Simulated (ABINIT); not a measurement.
Planning a run of ABINIT 10.8.3 on BP (P6_3mc). The input:

```
acell 3*1.0 Angstrom
rprim 
  3.188315636131 0.000000000018 0.000000000000
  -1.594157818081 2.761162336164 0.000000000000
  0.000000000000 0.000000000000 5.290073530000
ntypat 2
znucl 5 15
natom 4
typat 1 1 2 2
xred 
  0.666666666667 0.333333333333 0.500407340000
  0.333333333333 0.666666666667 0.000407340000
  0.666666666667 0.333333333333 0.874592660000
  0.333333333333 0.666666666667 0.374592660000
pp_dirpath "pseudos"
pseudos "B.upf, P.upf"
ecut 34
ngkpt 3 3 2
nshiftk 1
shiftk 0 0 0
kptopt 1
chksymbreak 0
istwfk *1
occopt 1
irdwfk 1
optdriver 4
nband 168
gwcalctyp 0
ecutsigx 34
symsigma 1
nkptgw 6
kptgw 
  0.0000000000 0.0000000000 0.0000000000
  0.3333333333 0.0000000000 0.0000000000
  0.3333333333 0.3333333333 0.0000000000
  0.0000000000 0.0000000000 0.5000000000
  0.3333333333 0.0000000000 0.5000000000
  0.3333333333 0.3333333333 0.5000000000
bdgw 
  1 14
  1 14
  1 14
  1 14
  1 14
  1 14
ecuteps 6.6
irdscr 1
ppmodel 1
indata_prefix "in"
outdata_prefix "out"
tmpdata_prefix "tmp"
```

```sh
OMP_NUM_THREADS=1 mpirun -n 8 abinit run.abi > log
```

Estimate wall time and host memory on 8 MPI ranks of Arm Neoverse V2, shared host.

It took 44 s; on shared hardware allow 22 s to 88 s. Peak host memory was 1.2 GiB.

[Paths, hosts, dates, memory and timing lines, banners, echoed tables and standing remarks are left out of the program output.]

[Logs are printed without paths, hosts, clocks, repeated set-up lines and the standing remarks that a program may print on its own settings, such as how far it seeks lower states.]

[Runs of the session that timed out or met a known fault of the program may be left out.]

[Hosts, paths, dates, database ids (printed as entryN), source tags and the programs' standing remarks are cut or masked in the printed files.]

[G0W0 gaps are taken among the corrected bands and points alone; a level outside them can change the order at an edge.]

[Where the unnamed code stands beside ABINIT at settings called matched, ABINIT's density can come from a denser mesh and the files from another edition; pairs whose starting gaps differed by over 0.03 eV were left out, so agreement reads better than it is.]
